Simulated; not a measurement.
# K_Ca in CaO (Fm-3m), charge −1

Wanted: the geometry of K_Ca at charge −1 in CaO (Fm-3m), and the states that it brings. We take a cell of 54 host atoms with 1 Ca taken out and 1 K put in.

Main program and level: unnamed code; plane-wave PAW DFT, r2SCAN; relaxation and single points of a defect supercell at fixed charge in a uniform background.

### Step 1. Set-up

The cell holds 54 atoms: 26 Ca, 27 O and 1 K. Its edges and angles: a = 10.173 Å, b = 10.173 Å, c = 10.173 Å, α = 60.0°, β = 60.0°, γ = 60.0°. It derives from CaO (space group Fm-3m). Nearest the centre at fractional (0.667, 0.667, 0.333): K51 at 0.00 Å, O32 at 2.40 Å, O28 at 2.40 Å, O44 at 2.40 Å, O34 at 2.40 Å, O46 at 2.40 Å, O50 at 2.40 Å, Ca45 at 3.39 Å. The cell carries charge −1.

As a file:

```xyz
54
Lattice="0.0000 7.1931 7.1931 7.1931 0.0000 7.1931 7.1931 7.1931 0.0000" Properties=species:S:1:pos:R:3 pbc="T T T"
Ca    0.0000    0.0000    0.0000
O     2.3977    2.3977    2.3977
Ca    2.3977    2.3977    0.0000
O     4.7954    4.7954    2.3977
Ca    4.7954    4.7954    0.0000
O     7.1931    7.1931    2.3977
Ca    2.3977    0.0000    2.3977
O     4.7954    2.3977    4.7954
Ca    4.7954    2.3977    2.3977
O     7.1931    4.7954    4.7954
Ca    7.1931    4.7954    2.3977
O     9.5908    7.1931    4.7954
Ca    4.7954    0.0000    4.7954
O     7.1931    2.3977    7.1931
Ca    7.1931    2.3977    4.7954
O     9.5908    4.7954    7.1931
Ca    9.5908    4.7954    4.7954
O    11.9885    7.1931    7.1931
Ca    0.0000    2.3977    2.3977
O     2.3977    4.7954    4.7954
Ca    2.3977    4.7954    2.3977
O     4.7954    7.1931    4.7954
Ca    4.7954    7.1931    2.3977
O     7.1931    9.5908    4.7954
Ca    2.3977    2.3977    4.7954
O     4.7954    4.7954    7.1931
Ca    4.7954    4.7954    4.7954
O     7.1931    7.1931    7.1931
Ca    7.1931    7.1931    4.7954
O     9.5908    9.5908    7.1931
Ca    4.7954    2.3977    7.1931
O     7.1931    4.7954    9.5908
Ca    7.1931    4.7954    7.1931
O     9.5908    7.1931    9.5908
Ca    9.5908    7.1931    7.1931
O    11.9885    9.5908    9.5908
Ca    0.0000    4.7954    4.7954
O     2.3977    7.1931    7.1931
Ca    2.3977    7.1931    4.7954
O     4.7954    9.5908    7.1931
Ca    4.7954    9.5908    4.7954
O     7.1931   11.9885    7.1931
Ca    2.3977    4.7954    7.1931
O     4.7954    7.1931    9.5908
Ca    4.7954    7.1931    7.1931
O     7.1931    9.5908    9.5908
Ca    7.1931    9.5908    7.1931
O     9.5908   11.9885    9.5908
Ca    4.7954    4.7954    9.5908
O     7.1931    7.1931   11.9885
K     7.1931    7.1931    9.5908
O     9.5908    9.5908   11.9885
Ca    9.5908    9.5908    9.5908
O    11.9885   11.9885   11.9885
```

Screening for the image-charge correction: ε∞ = 3.85, ε0 = 16.67, computed on the host (DFPT, PBEsol, on the r2SCAN cell), and a cell off the functional's own equilibrium shifts the ionic part.

The cell's shortest repeat is 10.2 Å.

### Step 2. Geometry, r2SCAN

Each atom starts 0.05 Å or so off its site in a random direction: a symmetric start keeps its symmetry, and would miss off-centre moves and Jahn–Teller distortions. Forces are taken at one point at (¼, ¼, ¼). The cell holds 1 electron more than the neutral one, with a uniform background that keeps it neutral on the whole.

qm1.relax/input.yaml

```yaml
crystal:
  lattice:
    - [0.0, 2.39769239, 2.39769239]
    - [2.39769239, 0.0, 2.39769239]
    - [2.39769239, 2.39769239, 0.0]
  atoms:
    - { symbol: Ca, position: [0.0, 0.0, 0.0] }
    - { symbol: O, position: [0.5, 0.5, 0.5] }
  supercell: [3, 3, 3]
  defects: [{ substitution: { at: 50, symbol: K } }]
total_charge: -1
basis:
  ecutwfc: 500
  xc_grid: 2
hamiltonian:
  xc: r2scan
  pseudopotentials: { kind: paw, paw: { folder: soft_1 } }
kpoints:
  mp_grid: { grid: [1, 1, 1], shift: [0.25, 0.25, 0.25] }
scf:
  occupations: { method: fixed }
  max_iter: 60
output:
  forces: true
  charged_corrections: { epsilon: 3.85, static_epsilon: 16.67 }
relax:
  f_tol: 0.02
  max_steps: 80
  random_displacement: { amplitude: 0.05, seed: 4441 }
checkpoint:
  write: "../qm1.relax.run"
  compress: false
  write_wavefunctions: true
  write_every: 100000
```

The run is started by

```sh
> dft run input.yaml --threads 4 --pin off --max-ram 15073MiB --backend cpu --events-out ev --progress --plain --runs-dir out
```

Numbers of over 12 decimals in the logs are rounded to 6 here.

Log:

```text
[... repeated set-up lines and file paths are left out, and long positions are rounded to six places ...]
Engine: dft, aarch64-unknown-linux-gnu
Pseudopotentials: kind: paw
Pseudopotential: Ca, paw, valence charge 10, recommended cutoff 500 eV (meta_gga), soft_1/Ca.paw
Pseudopotential: O, paw, valence charge 6, recommended cutoff 500 eV (meta_gga), soft_1/O.paw
Pseudopotential: K, paw, valence charge 9, recommended cutoff 500 eV (meta_gga), soft_1/K.paw
Functional definition: r2SCAN
  parameter k0 = 0.174
  parameter k1 = 0.065
  parameter a1 = 4.9479
  exchange = r2scan_x(k0 = k0, k1 = k1, a1 = a1)
  correlation = r2scan_c
Crystal: 54 atoms, lattice volume = 744.345 Å³
Basis set: ecut = 500 eV, 18883 PW (Γ), exchange–correlation on 150×150×150 points (8 copies of the dense FFT grid, shifted against one another)
Bands: 270, of which v1, the nominal top of the filled ones, is band 216 counted from 1 (215 counted from 0)
Symmetry: 1 space group operations
k-points: 1
Non-local potential: Ca, projectors of the file, l = 0: 3, l = 1: 2, l = 2: 2
Non-local potential: O, projectors of the file, l = 0: 2, l = 1: 2, l = 2: 1
Non-local potential: K, projectors of the file, l = 0: 3, l = 1: 2, l = 2: 2
PAW form: soft (Blöchl's): semilocal exchange-correlation on the pseudo side does not see the compensation charge
PAW frozen core: Ca, regenerated for the run's functional (the file was generated under x = pbe(κ = 0.804, μ = 0.219515), c = pbe(β = 0.066725))
PAW frozen core: O, regenerated for the run's functional (the file was generated under x = pbe(κ = 0.804, μ = 0.219515), c = pbe(β = 0.066725))
PAW frozen core: K, regenerated for the run's functional (the file was generated under x = pbe(κ = 0.804, μ = 0.219515), c = pbe(β = 0.066725))
PAW one-centre angular grid: Ca, 302 points (default); XC on 160 Gauss nodes
PAW one-centre angular grid: O, 302 points (default); XC on 160 Gauss nodes
PAW one-centre angular grid: K, 302 points (default); XC on 160 Gauss nodes
Initial density: superposition of atomic densities (chi_scale 0.1, normalization cell, long waves kept (reshape's long-wave potential 0.05 eV rms))
Initial wavefunctions: pseudopotential atomic-orbital guess
Functional: x = r2scan, c = r2scan; τ floored in thin density (d = 2e-4 eV/Å³)
SCF iter   1: F=—  HF=-64349.254980 eV  |F-HF|=—  |Δ(HF+E_count)|=         —  Δρ=8.72e-2  dr2=4.73e1  dr2_τ=1.17e0  ethr=3.10e-3  ⟨swp⟩=5.0  Hψ=829  notcnv=0  defer=54
preconditioner: auto → Resta (q_TF=auto, 2.492 Å⁻¹)  ε∞=3.1  [insulator: Δε(μ)=3.464 eV  Ē_g=18.279 eV  n_scr=180 (ndim 8)  ℏωp=26.5 eV  f_vac=0.000  ε∞_Penn≈3.1]
SCF iter   2: F=—  HF=-64345.435637 eV  |F-HF|=—  |Δ(HF+E_count)|=    3.82e0  Δρ=3.50e-2  dr2=1.02e1  dr2_τ=1.58e0  ethr=3.10e-3  ⟨swp⟩=9.0  Hψ=813  notcnv=0  defer=51
SCF iter   3: F=—  HF=-64345.229963 eV  |F-HF|=—  |Δ(HF+E_count)|=   2.06e-1  Δρ=1.76e-2  dr2=2.31e0  dr2_τ=1.57e-1  ethr=2.36e-3  ⟨swp⟩=3.0  Hψ=334  notcnv=0  defer=51
SCF iter   4: F=—  HF=-64346.175076 eV  |F-HF|=—  |Δ(HF+E_count)|=   9.45e-1  Δρ=3.73e-3  dr2=8.86e-2  dr2_τ=8.94e-3  ethr=5.35e-4  ⟨swp⟩=3.0  Hψ=508  notcnv=0  defer=51
SCF iter   5: F=—  HF=-64346.208228 eV  |F-HF|=—  |Δ(HF+E_count)|=   3.32e-2  Δρ=1.29e-3  dr2=9.94e-3  dr2_τ=1.13e-3  ethr=2.05e-5  ⟨swp⟩=3.0  Hψ=319  notcnv=0  defer=54
SCF iter   6: F=—  HF=-64346.209460 eV  |F-HF|=—  |Δ(HF+E_count)|=   1.23e-3  Δρ=5.00e-4  dr2=1.24e-3  dr2_τ=1.93e-4  ethr=2.30e-6  ⟨swp⟩=2.0  Hψ=385  notcnv=0  defer=52
SCF iter   7: F=—  HF=-64346.209897 eV  |F-HF|=—  |Δ(HF+E_count)|=   4.37e-4  Δρ=1.04e-4  dr2=4.45e-5  dr2_τ=7.90e-6  ethr=2.86e-7  ⟨swp⟩=2.0  Hψ=380  notcnv=0  defer=52
SCF iter   8: F=—  HF=-64346.209929 eV  |F-HF|=—  |Δ(HF+E_count)|=   3.20e-5  Δρ=4.55e-5  dr2=1.13e-5  dr2_τ=1.38e-6  ethr=2.31e-9  ⟨swp⟩=4.0  Hψ=787  notcnv=0
SCF iter   9: F=-64346.209927 eV  HF=-64346.209927 eV  |F-HF|=5.36e-8  |Δ(HF+E_count)|=   1.67e-6  Δρ=7.16e-6  dr2=2.56e-7  dr2_τ=3.64e-8  ethr=2.31e-9  ⟨swp⟩=4.0  Hψ=618  notcnv=0
SCF 1 converged in 9 iterations: F = -64346.209927 eV  dr2 = 2.56e-7
  greatest PAW one-centre occupation: 0.995 electrons in one spin orbital (limit 2), on the Ca atom at site 40 (counted from 0), in its partial waves of l = 0
relax step   1: F+E_penalty+E_count = -64346.20992736 eV  Δ(F+E_penalty+E_count) = +0.000e0 eV  max|allowed force component| = 2.616e0 eV/Å  Δτ_max = 0.0000 Å  (9 SCF iters, dr2 threshold 1.00e-5 eV, accepted)
[... the SCF cycles and remarks between the steps are left out from here to the last step ...]
relax step   2: F+E_penalty+E_count = -64347.71091044 eV  Δ(F+E_penalty+E_count) = -1.501e0 eV  max|allowed force component| = 8.016e-1 eV/Å  Δτ_max = 0.1943 Å  (6 SCF iters, dr2 threshold 1.00e-4 eV, accepted)
relax step   3: F+E_penalty+E_count = -64348.00703290 eV  Δ(F+E_penalty+E_count) = -2.961e-1 eV  max|allowed force component| = 5.556e-2 eV/Å  Δτ_max = 0.0675 Å  (6 SCF iters, dr2 threshold 4.02e-5 eV, accepted)
SCF iter   1: F=—  HF=-64348.003377 eV  |F-HF|=—  |Δ(HF+E_count)|=         —  Δρ=4.99e-4  dr2=1.48e-3  dr2_τ=2.08e-2  ethr=4.74e-6  ⟨swp⟩=6.0  Hψ=754  notcnv=0  defer=51
SCF iter   2: F=—  HF=-64348.007914 eV  |F-HF|=—  |Δ(HF+E_count)|=   4.54e-3  Δρ=2.33e-4  dr2=3.28e-4  dr2_τ=4.04e-5  ethr=3.43e-7  ⟨swp⟩=2.0  Hψ=507  notcnv=0  defer=51
SCF iter   3: F=—  HF=-64348.007849 eV  |F-HF|=—  |Δ(HF+E_count)|=   6.52e-5  Δρ=1.13e-4  dr2=7.29e-5  dr2_τ=1.23e-5  ethr=7.58e-8  ⟨swp⟩=2.0  Hψ=411  notcnv=0  defer=51
SCF iter   4: F=—  HF=-64348.009335 eV  |F-HF|=—  |Δ(HF+E_count)|=   1.49e-3  Δρ=3.07e-5  dr2=4.43e-6  dr2_τ=8.59e-7  ethr=1.69e-8  ⟨swp⟩=2.0  Hψ=332  notcnv=0  defer=48
SCF iter   5: F=—  HF=-64348.009338 eV  |F-HF|=—  |Δ(HF+E_count)|=   3.25e-6  Δρ=7.14e-6  dr2=3.43e-7  dr2_τ=7.12e-8  ethr=1.02e-9  ⟨swp⟩=2.0  Hψ=417  notcnv=0  defer=48
SCF iter   6: F=-64348.009338 eV  HF=-64348.009338 eV  |F-HF|=1.65e-8  |Δ(HF+E_count)|=   3.80e-8  Δρ=2.66e-6  dr2=2.60e-8  dr2_τ=3.11e-9  ethr=2.31e-11  ⟨swp⟩=4.0  Hψ=717  notcnv=0
SCF 4 converged in 6 iterations: F = -64348.009338 eV  dr2 = 2.60e-8
relax step   4: F+E_penalty+E_count = -64348.00933815 eV  Δ(F+E_penalty+E_count) = -2.305e-3 eV  max|allowed force component| = 2.777e-3 eV/Å  Δτ_max = 0.0052 Å  (6 SCF iters, accepted)
NSCF: frozen V_eff on 1 k-points
the band table was solved once a step of the walk had ended and its energy, with any forces and stress, was formed, with the checks that follow a solve (1217 applications of the Hamiltonian). They found nothing against the state; [...]
iter 1 solved again at ethr=6.04e-12 eV; its pass at ethr=3.10e-3 eV (dr2=2.61e-8 eV) is discarded
SCF iter   1: F=—  HF=-64348.009338 eV  |F-HF|=—  |Δ(HF+E_count)|=         —  Δρ=2.66e-6  dr2=2.60e-8  dr2_τ=3.11e-9  ethr=6.04e-12  ⟨swp⟩=1.0  Hψ=751  notcnv=0
SCF iter   2: F=-64348.009338 eV  HF=-64348.009338 eV  |F-HF|=6.80e-9  |Δ(HF+E_count)|=   1.43e-8  Δρ=1.50e-6  dr2=8.75e-9  dr2_τ=1.27e-9  ethr=6.01e-12  ⟨swp⟩=3.0  Hψ=530  notcnv=0
SCF 5 converged in 2 iterations: F = -64348.009338 eV  dr2 = 8.75e-9
NSCF: frozen V_eff on 1 k-points
the band table was solved once a step of the walk had ended and its energy, with any forces and stress, was formed, with the checks that follow a solve (872 applications of the Hamiltonian). They found nothing against the state; [...]
SCF converged after 2 iterations
Free energy (F): -64348.009338 eV
Harris-Foulkes:  -64348.009338 eV  (|F-HF|=6.80e-9)
Internal energy: -64348.009338 eV  (E = F + TS)
E sigma→0 (E₀):  -64348.009338 eV
Fermi energy:    7.387384 eV
--- Per-component energies (eV) ---
  E_band       = -2993.022001
  E_kinetic    = 11544.730509
  E_local      = -23864.376290  (includes V_loc(G=0)·N_el)
  E_nonlocal   = 3741.883792
  E_hartree    = 7940.415016
  E_xc         = -5422.738641
  E_vxc        = -7718.153499  (∫ρ·V_xc dr)
  E_paw        = -27886.187306  (= ΣΔE_a)
  E_vpaw       = -3051.303337  (= ΣTr[D̂ρ^β])
  E_aug_tail   = 0.007271  (compensation charges beyond the density's cutoff)
  E_vtau       = 473.359901  (kinetic-family band-sum trace: ∫τ·v_τ [+ j·A + Jᵃ·Aᵃ] dr)
  E_ewald      = -30394.947788
  E_core_change = -6.795900  (= ΣΔE_core)
  E_smearing   = -0.000000  (= −TS)
  E_closure    = -0.000000  (closes the sum)
  E_deformation_potential = -19.271270  (in the stress; not in F)
  Σ components = -64348.009338   (vs F -64348.009338, Δ=0.00e0)
--- Forces (eV/Å), atoms counted from 1 ---
  atom   1  Ca     0.00277975    -0.00057413    -0.00125408
  atom   2  O      0.00157177    -0.00127016    -0.00093476
  [... 25 atoms left out ...]
  atom  28  O     -0.00047355    -0.00258114    -0.00081624
  [... 3 atoms left out ...]
  atom  32  O      0.00061299    -0.00108566    -0.00304503
  [... 1 atom left out ...]
  atom  34  O      0.00182828    -0.00009049     0.00078676
  atom  35  Ca     0.00194782    -0.00046861     0.00031492
  [... 8 atoms left out ...]
  atom  44  O      0.00024863    -0.00279984    -0.00292088
  atom  45  Ca     0.00261855    -0.00150462     0.00072968
  atom  46  O      0.00189258    -0.00036975     0.00123573
  [... 2 atoms left out ...]
  atom  49  Ca     0.00219683    -0.00101183    -0.00018132
  atom  50  O      0.00339301     0.00021909    -0.00092566
  atom  51  K      0.00160269    -0.00144875    -0.00102457
  [... 3 atoms left out ...]
  max |Σ_I F_I| component: 7.65e-2 eV/Å
--- Charged-cell corrections in eV (Makov–Payne, q = -1.000 e, ε = 16.670) ---
  F (periodic)     = -64348.009338  (uncorrected; the corrections below are reported, never added to it)
  E_corr1          = +0.137647  (monopole, q²α_M/2εL)
  F Makov-Payne    = -64347.871691  (F + E_corr1; no measured alignment; for a localised charge, not one spread in a band: unchecked)
  no potential alignment in this run, which stands beside a crystal: run the host's input off dft write-host-input, and read the two finished runs by dft place-levels (neither reads a slab, a wire or a sheet, whose cell leaves a vacuum)
--- Band table (eV) ---
  k-point 0: bands = ["-31.7160", "-31.6965", "-31.6685", "-31.6679", [... 262 left out ...] "15.8342", "15.8343", "15.8749", "15.8749"]
--- Relaxed structure (4 steps of the walk, 4 accepted, 0 SCFs on fresh bases) ---
  F+E_penalty+E_count = -64348.00933815 eV   max|allowed force component| = 2.777e-3 eV/Å
  atoms:
    - { symbol: Ca, position: [-0.000289, 0.001777, -0.000643] }
    - { symbol: O, position: [0.165416, 0.167468, 0.167817] }
    [... 25 atoms left out ...]
    - { symbol: O, position: [0.487794, 0.489878, 0.511236] }
    [... 3 atoms left out ...]
    - { symbol: O, position: [0.487842, 0.845078, 0.156001] }
    [... 1 atom left out ...]
    - { symbol: O, position: [0.487835, 0.845075, 0.511236] }
    - { symbol: Ca, position: [0.333493, 0.667498, 0.665506] }
    [... 8 atoms left out ...]
    - { symbol: O, position: [0.843097, 0.489829, 0.155951] }
    - { symbol: Ca, position: [0.665420, 0.335640, 0.333623] }
    - { symbol: O, position: [0.843063, 0.489841, 0.511310] }
    [... 2 atoms left out ...]
    - { symbol: Ca, position: [0.665427, 0.667488, 0.001783] }
    - { symbol: O, position: [0.843095, 0.845122, 0.155976] }
    - { symbol: K, position: [0.665510, 0.667435, 0.333605] }
    [... 3 atoms left out ...]
```

Elapsed: 65 s, on 4 threads of Arm Neoverse V2, shared host; peak memory 1.9 GiB.

Relaxation path:

| step | energy less that of the first step (eV) | largest force component (eV/Å) |
| --- | --- | --- |
| 1 | 0.0000 | 2.6163 |
| 2 | -1.5010 | 0.8016 |
| 3 | -1.7971 | 0.0556 |
| 4 | -1.7994 | 0.0028 |

The atoms that moved most (Å, from the sites as typed, ahead of the random displacement, the mean shift of all atoms taken out):

| atom | dx | dy | dz | length |
| --- | --- | --- | --- | --- |
| O44 | -0.158 | 0.000 | 0.000 | 0.158 |
| O46 | 0.000 | 0.158 | 0.000 | 0.158 |
| O50 | 0.000 | 0.000 | 0.158 | 0.158 |
| O28 | 0.000 | 0.000 | -0.157 | 0.157 |
| O32 | 0.000 | -0.157 | 0.000 | 0.157 |
| O34 | 0.157 | 0.000 | 0.000 | 0.157 |
| Ca39 | -0.011 | 0.000 | -0.011 | 0.015 |
| Ca49 | 0.011 | 0.011 | 0.000 | 0.015 |

The largest force component ends at 0.0028 eV/Å, within the tolerance of 0.02 eV/Å. The energy fell by 1.80 eV, counted from the randomly displaced start.

Neighbours of K51 at the end:

| atom | distance (Å) |
| --- | --- |
| O46 | 2.555 |
| O44 | 2.555 |
| O34 | 2.555 |
| O32 | 2.555 |
| O50 | 2.556 |
| O28 | 2.556 |
| Ca15 | 3.375 |
| Ca9 | 3.376 |
| Ca45 | 3.376 |
| Ca13 | 3.376 |
| Ca49 | 3.376 |
| Ca39 | 3.376 |
| Ca53 | 3.376 |
| Ca47 | 3.376 |
| Ca37 | 3.376 |
| Ca33 | 3.376 |

(Part 1 of 2 ends here.)

[Logs are printed without paths, hosts, clocks, repeated set-up lines and the standing remarks that a program may print on its own settings, such as how far it seeks lower states.]

[Hosts, paths, dates, database ids (printed as entryN), source tags and the programs' standing remarks are cut or masked in the printed files.]

[A defect's name tells the site on which it was built; relaxed atoms can leave that site.]

[For some hosts the program warned that the k-mesh of the response run may be too coarse for force constants and the static dielectric constant; such warnings are not shown here.]
